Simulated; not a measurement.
Entries from a set of simulations; values are calculated unless marked as measured.

```json
{"subject": "The energy per atom of Sr2Cu3O5 (Cmmm)", "lattice_ang": [[1.9554, -9.6792, 0.0], [1.9554, 9.6792, 0.0], [0.0, -0.0, 3.4742]], "atoms": [["Sr", 0.3987, 0.6013, 0.5], ["Sr", 0.6013, 0.3987, 0.5], ["Cu", 0.8009, 0.1991, 1.0], ["Cu", 0.1991, 0.8009, 1.0], ["Cu", 1.0, 0.0, 0.0], ["O", 0.2966, 0.7034, 1.0], ["O", 0.7034, 0.2966, 1.0], ["O", 0.1017, 0.8983, 1.0], ["O", 0.8983, 0.1017, 1.0], ["O", 0.5, 0.5, 1.0]], "method": "plane-wave PAW DFT, r2SCAN; relaxation of a reference phase for chemical potentials; PAW set soft_1", "program": "unnamed code", "settings": "cutoff 500 eV, 10×10×11 k-mesh, smearing width 0.05 eV, PAW set soft 1, starting moments 0 0 0.7 0.7 0.7 0 0 0 0 0 μB", "cost": "1 run, 16 min in all on 4 threads of Arm Neoverse V1, shared host (the runs of this entry)", "notes": "The run is spin-polarised, with a total moment of 0.60 μB a cell (absolute 0.65).", "results": {"formation_energy_from_sr_fcc_cu_fcc_and_o_o2_molecule": "-1.677 eV/atom", "volume_per_atom_start_and_end": "13.19 and 13.15 Å³", "cell_vectors_at_the_end_lengths": "9.875, 9.875, 3.474 Å", "total_moment_per_atom": "0.06 μB"}}
```

[Logs are printed without paths, hosts, clocks, repeated set-up lines and the standing remarks that a program may print on its own settings, such as how far it seeks lower states.]

[Hosts, paths, dates, database ids (printed as entryN), source tags and the programs' standing remarks are cut or masked in the printed files.]
